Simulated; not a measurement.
**Cu3Au-type ZrHg3, size series (32 atoms): support functions against a reference**

Wanted: errors and times of a linear-scaling basis for Cu3Au-type ZrHg3, size series (32 atoms). A setting counts as converged where the r.m.s. difference of forces stays under 1 % of the r.m.s. force.

Program: an electronic-structure code. Level of theory: Kohn-Sham DFT, PBE, PAW (set soft_2), plane waves. Results are calculated unless marked as measured.

Most raw output is cut from this account.

## 1. Set-up

The cell holds 32 atoms: 8 Zr and 24 Hg. Its edges and angles: a = 8.730 Å, b = 8.730 Å, c = 8.730 Å, α = 90.0°, β = 90.0°, γ = 90.0°. It derives from ZrHg3 (Cu3Au-type), repeated 2×2×2. Cu3Au-type ZrHg3 (cell 4.365, 4.365, 4.365, 90, 90, 90), 2 x 2 x 2 conventional cells; every coordinate displaced by a Gaussian of 0.03 Å.

What the set-up can't give: No spin–orbit coupling is included, so levels derived from the heavy atoms are approximate.

## 2. Plane-wave single point

The first run uses the default basis; a harder plane-wave run follows as the reference for the support functions.

Contents of input.yaml:

```yaml
crystal:
  lattice:
    - [8.7304, 0.0, 0.0]
    - [0.0, 8.7304, 0.0]
    - [0.0, 0.0, 8.7304]
  atoms:
    - { symbol: Zr, position: [0.99624, 0.00075, 0.00062] }
    - { symbol: Hg, position: [0.99708, 0.24789, 0.25248] }
    - { symbol: Hg, position: [0.25492, 0.99847, 0.25045] }
    - { symbol: Hg, position: [0.25089, 0.25707, 0.99908] }
    - { symbol: Zr, position: [0.9998, 0.00616, 0.50054] }
    - { symbol: Hg, position: [0.99586, 0.24811, 0.74805] }
    - { symbol: Hg, position: [0.24776, 0.00041, 0.74693] }
    - { symbol: Hg, position: [0.25614, 0.24677, 0.49946] }
[... 20 atom lines left out ...]
    - { symbol: Zr, position: [0.50015, 0.50071, 0.50154] }
    - { symbol: Hg, position: [0.49996, 0.7499, 0.74725] }
    - { symbol: Hg, position: [0.74748, 0.49607, 0.74853] }
    - { symbol: Hg, position: [0.75025, 0.75127, 0.50077] }
kpoints:
  mp_grid: { grid: [2, 2, 2] }
hamiltonian:
  xc: pbe
scf:
  occupations: { method: methfessel_paxton, width: 0.15 }
output:
  forces: true
  stress: true
  populations: true
  dos:
    method: { smearing: { sigma: 0.1 } }
    de: 0.1
    projected: { site_lists: { Hg: [Hg], Zr: [Zr] } }
  eigenvalues: true
  write_density: true
  write_potential: true
  volumetric_format: npy
  elf: true
```

Launch:

```sh
$ dft run input.yaml --threads 4 --pin off --max-ram 8192MiB --backend cpu --events-out ev --progress --plain --runs-dir out
```

It took 71 s on 4 threads of Arm Neoverse V1, shared host; peak memory 4.2 GiB; 4.6 min of CPU time.

Numbers from this run:

```
free energy                             : -364993.8738 eV
free energy per atom                    : -11406.0586 eV/atom
SCF cycles                              : 7
pressure                                : 5.854 GPa
r.m.s. force component                  : 0.1362 eV/Å
longest force                           : 0.4364 eV/Å
Fermi energy                            : 17.19 eV
levels partly filled by over 2 per cent : 54
spilling of the projection              : 0.0192
```

The r.m.s. force component of 0.14 eV/Å sets the scale for the differences below.

## 3. Plane waves at 750 eV (750 eV)

The grid of the support functions holds more waves than the default cutoff, so they are judged against a harder plane-wave run.

input.yaml, the sections that differ from step 2:

```yaml
output:
  forces: true
  eigenvalues: true
basis:
  ecutwfc: "750 eV"
# crystal, kpoints, hamiltonian, scf: as in step 2
```

Wall time 92 s (4 threads); peak memory 6 GiB.

The program notes that it cut back its work space to fit the memory limit.

Forces differ from the reference by 0.065 meV/Å r.m.s., 0.048 % of their size, well within a tolerance of 1 %; the energy by -1.6 meV/atom.

## 4. Support functions medium

The cell is solved in localised support functions. The level medium gives here a grid of 48×48×48 points and a radius of 4.11 Å. Besides, the program derives a nominal cutoff of 420 eV for this run, against the reference's 750.

This step: Kohn-Sham DFT, PBE, PAW (set soft_2), localised support functions (medium).

input.yaml, the sections that differ from step 3:

```yaml
scf:
  occupations: { method: methfessel_paxton, width: 0.15 }
  eigensolver: { kind: { support_functions: { accuracy: medium } } }
  max_iter: 150
output:
  forces: true
# crystal, kpoints, hamiltonian: as in step 3
# basis: removed
```

It took 2.3 min on 4 threads; peak memory 2.8 GiB; 8.6 min of CPU time.

The program notes that the band table was not solved further than the SCF left it and it switched symmetry off.

Keys that differ from the reference: basis.ecutwfc removed, support_functions.accuracy = "medium" and scf.max_iter = 150.

Forces differ from the reference by 0.65 meV/Å r.m.s., 0.47 % of their size, within a tolerance of 1 %. It took 1.5 times the reference's time (shared host, so rough). The two runs also began from different starting densities, which bears on cycles and time.

## 5. Support functions low

The level low is asked for. Here it resolves to the same grid and radius as in the run with support functions medium, so the basis is not new. Besides, the program derives a nominal cutoff of 420 eV for this run, against the reference's 750.

This step: Kohn-Sham DFT, PBE, PAW (set soft_2), localised support functions (low).

input.yaml, the sections that differ from step 4:

```yaml
scf:
  occupations: { method: methfessel_paxton, width: 0.15 }
  eigensolver: { kind: { support_functions: { accuracy: low } } }
  max_iter: 150
# crystal, kpoints, hamiltonian, output: as in step 4
```

The job ended after 2.1 min (4 threads; peak memory 2.8 GiB; 8 min of CPU time).

Keys that differ from the reference: basis.ecutwfc removed, support_functions.accuracy = "low" and scf.max_iter = 150.

Forces differ from the reference by 0.66 meV/Å r.m.s., 0.49 % of their size, within a tolerance of 1 %. It took 1.4 times the reference's time (shared host, so rough). The two runs also began from different starting densities, which bears on cycles and time.

## 6. Support functions high

The cell is solved in localised support functions. The level high gives here a grid of 48×48×48 points and a radius of 4.92 Å. Besides, the program derives a nominal cutoff of 420 eV for this run, against the reference's 750.

This step: Kohn-Sham DFT, PBE, PAW (set soft_2), localised support functions (high).

input.yaml, the sections that differ from step 5:

```yaml
scf:
  occupations: { method: methfessel_paxton, width: 0.15 }
  eigensolver: { kind: { support_functions: { accuracy: high } } }
  max_iter: 150
# crystal, kpoints, hamiltonian, output: as in step 5
```

Run time: 17 min. Hardware: 4 threads; peak memory 4.1 GiB.

The program notes that the correction for the support functions is uncertain and the support functions were not fully converged.

Keys that differ from the reference: basis.ecutwfc removed, support_functions.accuracy = "high" and scf.max_iter = 150.

Forces differ from the reference by 0.26 meV/Å r.m.s., 0.19 % of their size, well within a tolerance of 1 %. It took 11 times the reference's time (shared host, so rough). The two runs also began from different starting densities, which bears on cycles and time.

## 7. Support functions medium, spacing 0.411 Å (grid laid 0.364 Å)

The grid spacing sets how fine a wave the support functions can hold. The typed value is an upper bound: the grid laid has 24×24×24 points, 0.364 Å apart at most.

This step: Kohn-Sham DFT, PBE, PAW (set soft_2), localised support functions (medium).

input.yaml, the sections that differ from step 6:

```yaml
scf:
  occupations: { method: methfessel_paxton, width: 0.15 }
  eigensolver: { kind: { support_functions: { accuracy: medium, spacing: 0.411 } } }
  max_iter: 150
# crystal, kpoints, hamiltonian, output: as in step 6
```

Run time: 60 s. Hardware: 4 threads; peak memory 1.5 GiB.

Residual by cycle:

cycle, log10 residual and a bar from the least value:
```
        1        2.3 ##############################
        2        1.5 ###########################
        3        0.5 ######################
        4       -0.3 ###################
        5       -0.9 ################
        6       -2.2 ##########
        7       -3.2 ######
        8       -3.1 #######
        9       -3.7 ####
       10       -4.6
```

The run was cut off at its time limit.

After 10 cycles the residual stands at 2.3e-5.

The session had allowed this step about 60 s.

## 8. Support functions medium, spacing 0.343 Å (grid laid 0.291 Å)

The grid spacing sets how fine a wave the support functions can hold. The typed value is an upper bound: the grid laid has 30×30×30 points, 0.291 Å apart at most.

input.yaml, the sections that differ from step 7:

```yaml
scf:
  occupations: { method: methfessel_paxton, width: 0.15 }
  eigensolver: { kind: { support_functions: { accuracy: medium, spacing: 0.343 } } }
  max_iter: 150
# crystal, kpoints, hamiltonian, output: as in step 7
```

Elapsed: 60 s, on 4 threads; peak memory 1.6 GiB.

Residual by cycle:

cycle, log10 residual and a bar from the least value:
```
        1        2.3 ##############################
        2        1.4 ###########################
        3        0.5 #######################
        4       -0.2 #####################
        5       -0.8 ##################
        6       -2.1 ##############
        7       -3.1 ##########
        8       -3.2 #########
        9       -3.8 #######
       10       -5.1 ##
       11       -5.7
```

The run was cut off at its time limit.

After 11 cycles the residual stands at 2.1e-6.

The session had allowed this step about 60 s.

## 9. Support functions medium, spacing 0.297 Å (grid laid 0.291 Å)

The grid spacing sets how fine a wave the support functions can hold. The typed value is an upper bound, and the grid laid (30×30×30 points) is that of the run with spacing 0.343 Å. Besides, the program derives a nominal cutoff of 420 eV for this run, against the reference's 750.

input.yaml, the sections that differ from step 8:

```yaml
scf:
  occupations: { method: methfessel_paxton, width: 0.15 }
  eigensolver: { kind: { support_functions: { accuracy: medium, spacing: 0.297 } } }
  max_iter: 150
# crystal, kpoints, hamiltonian, output: as in step 8
```

It took 70 s on 4 threads; peak memory 1.6 GiB.

The program notes that the grid leaves an egg-box force.

Forces differ from the reference by 3.5 meV/Å r.m.s., 2.5 % of their size, over a tolerance of 1 %; the energy by -8.6 meV/atom. It took 0.76 times the reference's time (shared host, so rough). The two runs also began from different starting densities, which bears on cycles and time. The setting is coarser than the default on purpose.

## 10. Support functions medium, spacing 0.263 Å (grid laid 0.243 Å)

The grid spacing sets how fine a wave the support functions can hold. The typed value is an upper bound: the grid laid has 36×36×36 points, 0.243 Å apart at most. Besides, the program derives a nominal cutoff of 420 eV for this run, against the reference's 750.

input.yaml, the sections that differ from step 9:

```yaml
scf:
  occupations: { method: methfessel_paxton, width: 0.15 }
  eigensolver: { kind: { support_functions: { accuracy: medium, spacing: 0.263 } } }
  max_iter: 150
# crystal, kpoints, hamiltonian, output: as in step 9
```

Wall time 1.9 min (4 threads); peak memory 1.9 GiB; 6.8 min of CPU time.

Keys that differ from the reference: basis.ecutwfc removed, support_functions.accuracy = "medium", support_functions.spacing = 0.263 and scf.max_iter = 150.

Forces differ from the reference by 2.8 meV/Å r.m.s., 2.1 % of their size, over a tolerance of 1 %; the energy by -0.94 meV/atom. It took 1.2 times the reference's time (shared host, so rough). The two runs also began from different starting densities, which bears on cycles and time.

## 11. Support functions medium, spacing 0.206 Å (grid laid 0.182 Å)

The grid spacing sets how fine a wave the support functions can hold. The typed value is an upper bound, and the grid laid (48×48×48 points) is that of the run with support functions medium. Besides, the program derives a nominal cutoff of 420 eV for this run, against the reference's 750.

input.yaml, the sections that differ from step 10:

```yaml
scf:
  occupations: { method: methfessel_paxton, width: 0.15 }
  eigensolver: { kind: { support_functions: { accuracy: medium, spacing: 0.206 } } }
  max_iter: 150
# crystal, kpoints, hamiltonian, output: as in step 10
```

Elapsed: 2.2 min, on 4 threads; peak memory 2.8 GiB.

Keys that differ from the reference: basis.ecutwfc removed, support_functions.accuracy = "medium", support_functions.spacing = 0.206 and scf.max_iter = 150.

Forces differ from the reference by 0.66 meV/Å r.m.s., 0.48 % of their size, within a tolerance of 1 %. It took 1.4 times the reference's time (shared host, so rough). The two runs also began from different starting densities, which bears on cycles and time.

## 12. Support functions medium, spacing 0.183 Å (grid laid 0.182 Å)

input.yaml, the sections that differ from step 11:

```yaml
scf:
  occupations: { method: methfessel_paxton, width: 0.15 }
  eigensolver: { kind: { support_functions: { accuracy: medium, spacing: 0.183 } } }
  max_iter: 150
# crystal, kpoints, hamiltonian, output: as in step 11
```

Run time: 2 min. Hardware: 4 threads; peak memory 2.6 GiB.

Keys that differ from the reference: basis.ecutwfc removed, support_functions.accuracy = "medium", support_functions.spacing = 0.183 and scf.max_iter = 150.

Forces differ from the reference by 0.53 meV/Å r.m.s., 0.39 % of their size, within a tolerance of 1 %; the energy by +0.054 meV/atom. It took 1.3 times the reference's time (shared host, so rough). The two runs also began from different starting densities, which bears on cycles and time.

Runs without a result: support functions medium, spacing 0.411 Å (grid laid 0.364 Å) (cut at the time limit); support functions medium, spacing 0.343 Å (grid laid 0.291 Å) (cut at the time limit).

## 13. Cost against change

Each row is set against the plane-wave reference (Kohn-Sham DFT, PBE, PAW (set soft_2), plane waves; r.m.s. force component 0.136 eV/Å). Energies are set beside the reference only for runs with its functional, potentials and electron count. Times are for 4 threads of Arm Neoverse V1, shared host. The reference's time includes the DOS, ELF, the stress and grids, which some other runs skip.

| run | Δ force, r.m.s. (meV/Å) | share of r.m.s. force (%) | Δ energy (meV/atom) | cycles | time | host memory (GiB) |
| --- | --- | --- | --- | --- | --- | --- |
| reference | - | - | - | 7 | 71 s | 4.2 |
| plane waves at 750 eV (750 eV) | 0.065 | 0.048 | -1.60 | 7 | 92 s | 6.0 |

## 14. All settings compared

Differences are against the run with plane waves at 750 eV (Kohn-Sham DFT, PBE, PAW (set soft_2), plane waves), whose r.m.s. force component is 0.136 eV/Å. Energies are set beside the reference only for runs with its functional, potentials and electron count. Times are for 4 threads of Arm Neoverse V1, shared host.

| run | Δ force, r.m.s. (meV/Å) | share of r.m.s. force (%) | Δ energy (meV/atom) | cycles | time | host memory (GiB) |
| --- | --- | --- | --- | --- | --- | --- |
| reference | - | - | - | 7 | 92 s | 6.0 |
| support functions medium | 0.645 | 0.474 | 0.0392 | 12 | 2.3 min | 2.8 |
| support functions low | 0.661 | 0.485 | 0.0449 | 11 | 2.1 min | 2.8 |
| support functions high ¶ | 0.255 | 0.187 | -0.0079 | 46 | 17 min | 4.1 |
| support functions medium, spacing 0.297 Å (grid laid 0.291 Å) | 3.45 | 2.54 | -8.57 | 12 | 70 s | 1.6 |
| support functions medium, spacing 0.263 Å (grid laid 0.243 Å) | 2.85 | 2.09 | -0.939 | 16 | 1.9 min | 1.9 |
| support functions medium, spacing 0.206 Å (grid laid 0.182 Å) | 0.658 | 0.483 | 0.0331 | 12 | 2.2 min | 2.8 |
| support functions medium, spacing 0.183 Å (grid laid 0.182 Å) | 0.531 | 0.390 | 0.0545 | 13 | 2 min | 2.6 |

¶ The program warns that the support functions of this run were not fully converged.

## 15. The first run in detail

The first run, on the default basis, asked for the full analyses, so its electronic structure is set out here.

Length of the force by element:

| element | coordination | atoms | mean length of the force (eV/Å) | spread | least | most |
| --- | --- | --- | --- | --- | --- | --- |
| Hg | all | 24 | 0.214 | 0.0917 | 0.0484 | 0.436 |
| Zr | all | 8 | 0.233 | 0.0755 | 0.109 | 0.353 |

States in the cell by windows of 1 eV, zero at the Fermi level; the larger projections on atomic orbitals stand beside the total:

| from (eV) | to (eV) | total | Hg d | Zr d | Hg s |
| --- | --- | --- | --- | --- | --- |
| -18 | -10 | 0.0 | 0.0 | 0.0 | 0.0 |
| -10 | -9 | 0.8 | 0.1 | 0.0 | 0.5 |
| -9 | -8 | 33.6 | 26.2 | 0.8 | 5.6 |
| -8 | -7 | 110.5 | 102.4 | 2.0 | 4.2 |
| -7 | -6 | 98.3 | 92.5 | 1.1 | 3.9 |
| -6 | -5 | 14.8 | 10.2 | 0.7 | 3.1 |
| -5 | -4 | 4.5 | 1.0 | 0.5 | 2.1 |
| -4 | -3 | 10.8 | 1.9 | 1.3 | 6.2 |
| -3 | -2 | 15.2 | 2.0 | 3.9 | 6.6 |
| -2 | -1 | 2.1 | 0.0 | 0.6 | 0.0 |
| -1 | 0 | 28.0 | 1.3 | 17.7 | 1.6 |
| 0 | 1 | 14.1 | 0.5 | 9.3 | 0.8 |
| 1 | 2 | 18.0 | 0.4 | 12.3 | 1.5 |
| 2 | 3 | 27.9 | 0.7 | 15.2 | 3.4 |
| 3 | 4 | 14.8 | 0.2 | 6.1 | 3.0 |

The stored curve holds about 319 of the 576 electrons; the rest, give or take the few that broadening carries across the Fermi level, lie in deeper levels below its range.

The levels nearest the highest filled one (over half full), pooled over k-points and spins:

| level less the highest filled one (eV) | occupation |
| --- | --- |
| -0.0362 | 1.51 |
| -0.0263 | 1.42 |
| -0.0249 | 1.40 |
| -0.0111 | 1.26 |
| -0.004 | 1.18 |
| 0 | 1.14 |
| 0.0135 | 0.983 |
| 0.0169 | 0.944 |
| 0.0253 | 0.85 |
| 0.0348 | 0.745 |
| 0.0406 | 0.683 |
| 0.0419 | 0.67 |

(Continued in part 2 of 2.)

[Logs are printed without paths, hosts, clocks, repeated set-up lines and the standing remarks that a program may print on its own settings, such as how far it seeks lower states.]

[Hosts, paths, dates, database ids (printed as entryN), source tags and the programs' standing remarks are cut or masked in the printed files.]
